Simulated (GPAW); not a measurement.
## CdI2: what the settings do to the optical spectrum

Aim: to see which settings the spectrum of CdI2 depends on, and what each costs. The cell comes from an older database entry, whose edges can differ from later determinations, mostly by under a per cent.

Calculated with GPAW 26.7.0; DFT, PBE, plane-wave PAW (GPAW data sets), scalar-relativistic, RPA, optical limit.

## Step 1: Set-up

It takes space group P-3m1 (No. 164, trigonal). The conventional cell has a = 4.244 Å, b = 4.244 Å, c = 6.859 Å, α = 90.00°, β = 90.00°, γ = 120.00°. I has 3 Cd at 2.99 Å nearest. Cd has 6 I at 2.99 Å nearest. Farther neighbours and most contacts between anions are not listed.

As a file:

```cif
data_structure
_symmetry_space_group_name_H-M 'P-3m1'
_symmetry_Int_Tables_number 164
_cell_length_a 4.2440
_cell_length_b 4.2440
_cell_length_c 6.8590
_cell_angle_alpha 90.000
_cell_angle_beta 90.000
_cell_angle_gamma 120.000
_cell_volume 106.99
loop_
_atom_site_label
_atom_site_type_symbol
_atom_site_symmetry_multiplicity
_atom_site_Wyckoff_symbol
_atom_site_fract_x
_atom_site_fract_y
_atom_site_fract_z
_atom_site_occupancy
I1 I 2 d 0.66667 0.33333 0.75080 1
Cd1 Cd 1 a 0.00000 0.00000 0.00000 1
```

## Step 2: Bands for the response

At the fixed density, many empty bands are solved on the mesh of the response, since the spectrum sums over them.

This step: DFT, PBE, plane-wave PAW (GPAW data sets), scalar-relativistic, bands at fixed density (GPAW 26.7.0).

nscf.py

```python
from ase.dft.bandgap import bandgap
from gpaw import GPAW, FermiDirac

calc = GPAW('gs.gpw').fixed_density(kpts={'size': (9, 9, 5), 'gamma': True}, nbands=95, convergence={'bands': 89},
                                    occupations=FermiDirac(0.001), txt='nscf.txt')
print('gap (eV)', bandgap(calc, output=None)[0])
print('direct gap (eV)', bandgap(calc, direct=True, output=None)[0])
print('top band over the Fermi level (eV)', min(calc.get_eigenvalues(kpt=k)[88] for k in range(len(calc.get_ibz_k_points()))) - calc.get_fermi_level())
calc.write('full.gpw', mode='all')
```

Command:

```bash
$ OMP_NUM_THREADS=1 python nscf.py
```

Numbers of over 12 decimals in the logs are rounded to 6 here.

Log:

```text
Diagonalizing LCAO Hamiltonian
Converting LCAO to pw mode
convergence criteria:
- Maximum integral of absolute [eigenst]ate change: 4e-08 eV^2 / valence electron
maximum number of iterations: 150

SCF iterations
|iter     |      energy | eigst |  dens |
|iter:   1||             | +4.00 |       |
|iter:   2||             | +2.81 |       |
|iter:   3||             | +1.84 |       |
[...]
|iter:  21||             | -7.13 |       |
|iter:  22||             | -7.36 |       |
|iter:  23||             | -7.54c|       |
SCF steps: 23
  __  _  _
 | _ |_)|_||  |
 |__||  | ||/\| - 26.7.0

Versions:
  Python: 3.12.14
  ASE:    3.29.0
  Numpy:  2.5.5
  Scipy:  1.18.1
  Libxc:  7.0.0

Input parameters:
  mode=PW(ecut=500.0),
  convergence={'bands': 89},
  gpts=array([24, 24, 36]),
  kpts=MonkhorstPack(size=(9, 9, 5), gamma=True),
  maxiter=150,
  nbands=95,
  occupations=Occupations(name='fermi-dirac', width=0.001, fixmagmom=False),
  parallel={},
  xc=XC(name='PBE')

--- standard output ---
gap (eV) 2.364864
direct gap (eV) 2.637856
top band over the Fermi level (eV) 39.491183
```

Wall time 8.8 min (1 thread of Arm Neoverse V1, shared host); peak memory 0.4 GiB.

This step gave:

```
gap on the k-mesh      : 2.365 eV
direct gap on the mesh : 2.638 eV
```

## Step 3: Dielectric function, RPA

Local fields let the induced charge screen the field inside the cell, which as a rule lowers ε, most along directions where the density is uneven.

This step: DFT, PBE, plane-wave PAW (GPAW data sets), scalar-relativistic, RPA, optical limit (GPAW 26.7.0).

df.py

```python
from gpaw.response.df import DielectricFunction

df = DielectricFunction('full.gpw', frequencies={'type': 'nonlinear', 'domega0': 0.03, 'omega2': 8},
                        ecut=50,
                        eta=0.15,
                        nbands=89,
                        txt='df.txt')
for direction in ['x', 'z']:
    df.get_dielectric_function(xc='RPA', direction=direction, filename=f'df_{direction}.csv')
```

Command:

```bash
$ OMP_NUM_THREADS=1 python df.py
```

Log:

```text
Using integrator: PointIntegrator
NonLinearFrequencyDescriptor(from 0.000 to 56.600 eV, 481 points)
Nonperiodic BCs:  [False False False]
Using integrator: PointIntegrator
NonLinearFrequencyDescriptor(from 0.000 to 56.600 eV, 481 points)
Nonperiodic BCs:  [False False False]

Calculating chi0 body with:
    Ground state adapter containing:
    Number of spins: 1
    Number of kpoints: 405
    Number of irreducible kpoints: 50
    Number of completely occupied states: 13
    Number of partially occupied states: 13

    Linear response parametrization:
    q_c: [0.0, 0.0, 0.0]
[...]
Calculating chi0 optical extensions with:
    Ground state adapter containing:
    Number of spins: 1
    Number of kpoints: 405
    Number of irreducible kpoints: 50
    Number of completely occupied states: 13
    Number of partially occupied states: 13

    Linear response parametrization:
    Number of frequency points: 481
    Planewave cutoff: 50.0
    Number of bands: 89
    Number of planewaves: 97
    Broadening (eta): 0.15
Integrating chi0 head and wings.

Symmetries of q_c:
    Direct symmetries (Uq -> q): 12
    Indirect symmetries (TUq -> q): 0
In total 12 allowed symmetries.

50 groups of equivalent kpoints. 87.654321% reduction.

Integral kind: spectral function wings
```

Wall time 54 s (1 thread); peak memory 0.47 GiB.

Read-outs, printed or worked out from the files:

| Quantity | Value |
| --- | --- |
| electronic dielectric constant ε∞, mean over x, y and z (by symmetry where fewer were run) | 4.902 |
| main peak of Im epsilon, first axis | 5.871 eV |

The Im ε has structure finer than the step of the table below, so its rows give means over 0.5 eV, whole bins alone (the curve runs from 0 to 14.0 eV). Peaks (eV: height): E ∥ x 4.56: 6.17, 5.87: 8.07; E ∥ z 3.51: 3.11, 6.02: 6.13, 8.70: 4.94.

Values under the direct gap are tails of Lorentzian lines. Table of Im ε by photon energy; means over each step:

```tsv
photon energy (eV)	E ∥ x	E ∥ z
0.5	0.0244	0.0183
1.0	0.0535	0.0409
1.5	0.0955	0.0761
2.0	0.174	0.154
2.5	0.481	0.537
3.0	1.54	2.33
3.5	3.40	2.82
4.0	5.72	1.90
4.5	5.81	1.39
5.0	5.71	1.53
5.5	6.48	3.83
6.0	6.81	5.61
6.5	4.94	5.01
7.0	4.34	4.68
7.5	4.03	4.30
8.0	3.65	3.82
8.5	3.29	4.52
9.0	2.45	4.24
9.5	2.36	3.67
10.0	2.03	2.91
10.5	1.76	2.18
11.0	1.51	1.82
11.5	1.31	1.53
12.0	1.19	1.17
12.5	1.16	1.03
13.0	1.06	1.06
13.5	0.927	0.935
```

## Step 4: Scissors of 0.4 eV

The gap is opened by hand; the transitions move up and the static response falls.

Changes to df.py since step 3:

```diff
@@ -6,2 +6,3 @@
                         nbands=89,
+                        eshift=0.4,
                         txt='df.txt')
```

Command:

```bash
$ OMP_NUM_THREADS=1 python df.py
```

Log:

```text
Using integrator: PointIntegrator
NonLinearFrequencyDescriptor(from 0.000 to 56.600 eV, 481 points)
Nonperiodic BCs:  [False False False]
Using integrator: PointIntegrator
NonLinearFrequencyDescriptor(from 0.000 to 56.600 eV, 481 points)
Nonperiodic BCs:  [False False False]

Calculating chi0 body with:
    Ground state adapter containing:
    Number of spins: 1
    Number of kpoints: 405
    Number of irreducible kpoints: 50
    Number of completely occupied states: 13
    Number of partially occupied states: 13

    Linear response parametrization:
    q_c: [0.0, 0.0, 0.0]
[...]
Calculating chi0 optical extensions with:
    Ground state adapter containing:
    Number of spins: 1
    Number of kpoints: 405
    Number of irreducible kpoints: 50
    Number of completely occupied states: 13
    Number of partially occupied states: 13

    Linear response parametrization:
    Number of frequency points: 481
    Planewave cutoff: 50.0
    Number of bands: 89
    Number of planewaves: 97
    Broadening (eta): 0.15
Integrating chi0 head and wings.

Symmetries of q_c:
    Direct symmetries (Uq -> q): 12
    Indirect symmetries (TUq -> q): 0
In total 12 allowed symmetries.

50 groups of equivalent kpoints. 87.654321% reduction.

Integral kind: spectral function wings
```

Wall time 53 s (1 thread); peak memory 0.47 GiB.

Read-outs, printed or worked out from the files:

```
electronic dielectric constant ε∞, mean over x, y and z (by symmetry where fewer were run) : 4.660
main peak of Im epsilon, first axis                                                        : 6.270 eV
```

The runs together, line E ∥ x. Table of Im ε, E ∥ x by photon energy; read off at these points:

```tsv
photon energy (eV)	base run	scissors of 0.4 eV
0.000	0	0
0.250	0.0119	0.00918
0.500	0.0243	0.0187
0.750	0.0377	0.0288
1.000	0.0531	0.0400
1.250	0.0713	0.0529
1.500	0.0942	0.0682
1.750	0.125	0.0872
2.000	0.169	0.112
2.250	0.244	0.146
2.500	0.413	0.200
2.750	0.981	0.298
3.000	1.50	0.571
3.250	2.29	1.25
3.500	3.33	1.70
3.750	4.84	2.65
4.000	6.15	3.86
4.250	5.59	5.53
4.500	6.06	5.89
4.562	6.17	5.66
4.750	5.07	5.74
5.000	5.57	6.12
5.173	6.83	4.94
5.250	6.61	4.79
5.500	6.37	6.45
5.750	7.37	6.17
5.867	8.07	6.28
6.000	7.13	6.55
6.250	5.12	8.03
6.282	5.04	8.08
6.500	5.04	5.97
6.750	4.76	4.99
7.000	4.28	4.92
7.250	4.01	4.69
7.500	4.13	4.13
7.750	3.76	4.00
8.000	3.52	4.17
8.250	3.92	3.52
8.500	3.29	3.76
8.750	2.60	3.77
9.000	2.53	3.03
9.250	2.23	2.54
9.500	2.43	2.40
9.750	2.26	2.32
10.000	2.03	2.45
10.250	1.87	2.14
10.500	1.76	1.95
10.750	1.63	1.85
11.000	1.46	1.72
11.250	1.52	1.57
11.500	1.27	1.48
11.750	1.17	1.45
12.000	1.22	1.23
12.250	1.17	1.18
12.500	1.19	1.21
12.750	1.09	1.17
13.000	1.08	1.17
13.250	0.963	1.10
13.500	0.937	1.06
13.750	0.885	0.945
```

ε∞ goes from 4.90 to 4.66 and the main peak goes from 5.87 to 6.27 eV, at about the same cost with the bands' step included (this step alone took 53 s, against 54 s).

## Step 5: Scissors of 0.8 eV

Changes to df.py since step 4:

```diff
@@ -6,3 +6,3 @@
                         nbands=89,
-                        eshift=0.4,
+                        eshift=0.8,
                         txt='df.txt')
```

Command:

```bash
$ OMP_NUM_THREADS=1 python df.py
```

Log:

```text
Using integrator: PointIntegrator
NonLinearFrequencyDescriptor(from 0.000 to 56.600 eV, 481 points)
Nonperiodic BCs:  [False False False]
Using integrator: PointIntegrator
NonLinearFrequencyDescriptor(from 0.000 to 56.600 eV, 481 points)
Nonperiodic BCs:  [False False False]

Calculating chi0 body with:
    Ground state adapter containing:
    Number of spins: 1
    Number of kpoints: 405
    Number of irreducible kpoints: 50
    Number of completely occupied states: 13
    Number of partially occupied states: 13

    Linear response parametrization:
    q_c: [0.0, 0.0, 0.0]
[...]
Calculating chi0 optical extensions with:
    Ground state adapter containing:
    Number of spins: 1
    Number of kpoints: 405
    Number of irreducible kpoints: 50
    Number of completely occupied states: 13
    Number of partially occupied states: 13

    Linear response parametrization:
    Number of frequency points: 481
    Planewave cutoff: 50.0
    Number of bands: 89
    Number of planewaves: 97
    Broadening (eta): 0.15
Integrating chi0 head and wings.

Symmetries of q_c:
    Direct symmetries (Uq -> q): 12
    Indirect symmetries (TUq -> q): 0
In total 12 allowed symmetries.

50 groups of equivalent kpoints. 87.654321% reduction.

Integral kind: spectral function wings
```

Wall time 53 s (1 thread); peak memory 0.47 GiB.

Numbers from this step:

- electronic dielectric constant ε∞, mean over x, y and z (by symmetry where fewer were run): 4.451
- main peak of Im epsilon, first axis: 6.671 eV

The runs together, line E ∥ x. The Im ε, E ∥ x by photon energy; read off at these points:

```tsv
photon energy (eV)	base run	scissors of 0.8 eV
0.00	0	0
0.50	0.0243	0.0148
1.00	0.0531	0.0312
1.50	0.0942	0.0518
2.00	0.169	0.0808
2.50	0.413	0.129
3.00	1.50	0.235
3.50	3.33	0.830
4.00	6.15	2.07
4.50	6.06	4.52
4.56	6.17	4.93
5.00	5.57	5.62
5.17	6.82	5.78
5.50	6.37	5.50
5.87	8.06	6.21
6.00	7.13	6.81
6.50	5.04	6.97
6.66	4.81	8.10
7.00	4.28	5.33
7.50	4.13	4.79
8.00	3.52	4.06
8.50	3.29	3.95
9.00	2.53	3.92
9.50	2.43	2.74
10.00	2.03	2.27
10.50	1.76	2.36
11.00	1.46	1.90
11.50	1.27	1.68
12.00	1.22	1.53
12.50	1.19	1.20
13.00	1.08	1.19
13.50	0.937	1.12
```

ε∞ goes from 4.90 to 4.45 and the main peak goes from 5.87 to 6.67 eV, at about the same cost with the bands' step included (this step alone took 53 s, against 54 s).

## Step 6: Scissors of 1.2 eV

A scissors shift moves all empty bands up rigidly, as a cheap stand-in for the quasiparticle correction.

Changes to df.py since step 5:

```diff
@@ -6,3 +6,3 @@
                         nbands=89,
-                        eshift=0.8,
+                        eshift=1.2,
                         txt='df.txt')
```

Command:

```bash
$ OMP_NUM_THREADS=1 python df.py
```

Log:

```text
Using integrator: PointIntegrator
NonLinearFrequencyDescriptor(from 0.000 to 56.600 eV, 481 points)
Nonperiodic BCs:  [False False False]
Using integrator: PointIntegrator
NonLinearFrequencyDescriptor(from 0.000 to 56.600 eV, 481 points)
Nonperiodic BCs:  [False False False]

Calculating chi0 body with:
    Ground state adapter containing:
    Number of spins: 1
    Number of kpoints: 405
    Number of irreducible kpoints: 50
    Number of completely occupied states: 13
    Number of partially occupied states: 13

    Linear response parametrization:
    q_c: [0.0, 0.0, 0.0]
[...]
Calculating chi0 optical extensions with:
    Ground state adapter containing:
    Number of spins: 1
    Number of kpoints: 405
    Number of irreducible kpoints: 50
    Number of completely occupied states: 13
    Number of partially occupied states: 13

    Linear response parametrization:
    Number of frequency points: 481
    Planewave cutoff: 50.0
    Number of bands: 89
    Number of planewaves: 97
    Broadening (eta): 0.15
Integrating chi0 head and wings.

Symmetries of q_c:
    Direct symmetries (Uq -> q): 12
    Indirect symmetries (TUq -> q): 0
In total 12 allowed symmetries.

50 groups of equivalent kpoints. 87.654321% reduction.

Integral kind: spectral function wings
```

Wall time 53 s (1 thread); peak memory 0.47 GiB.

Read-outs, printed or worked out from the files:

```
electronic dielectric constant ε∞, mean over x, y and z (by symmetry where fewer were run) : 4.268
main peak of Im epsilon, first axis                                                        : 7.071 eV
```

The runs together, line E ∥ x. Table of Im ε, E ∥ x by photon energy; read off at these points:

```tsv
photon energy (eV)	base run	scissors of 1.2 eV
0.00	0	0
0.50	0.0243	0.0119
1.00	0.0531	0.0250
1.50	0.0942	0.0407
2.00	0.169	0.0615
2.50	0.413	0.0924
3.00	1.50	0.146
3.50	3.33	0.279
4.00	6.15	1.15
4.50	6.06	2.50
4.56	6.17	2.70
5.00	5.57	5.19
5.17	6.82	6.19
5.50	6.37	5.68
5.87	8.06	5.76
6.00	7.13	4.88
6.50	5.04	6.39
7.00	4.28	7.83
7.10	4.11	8.07
7.50	4.13	5.05
8.00	3.52	4.78
8.50	3.29	4.03
9.00	2.53	3.66
9.50	2.43	3.91
10.00	2.03	2.58
10.50	1.76	2.29
11.00	1.46	2.22
11.50	1.27	1.89
12.00	1.22	1.63
12.50	1.19	1.52
13.00	1.08	1.19
13.50	0.937	1.19
```

ε∞ goes from 4.90 to 4.27 and the main peak goes from 5.87 to 7.07 eV, at about the same cost with the bands' step included (this step alone took 53 s, against 54 s).

The most distinct maxima of the Im ε, E ∥ x (base run) lie at 4.56 and 5.87 eV, the highest at 5.87 eV. 

(Part 1 of 2 ends here.)

[Machine, clock and banner lines and Python warnings are left out of the logs.]

[Logs are printed without paths, hosts, clocks, repeated set-up lines and the standing remarks that a program may print on its own settings, such as how far it seeks lower states.]

[Hosts, paths, dates, database ids (printed as entryN), source tags and the programs' standing remarks are cut or masked in the printed files.]
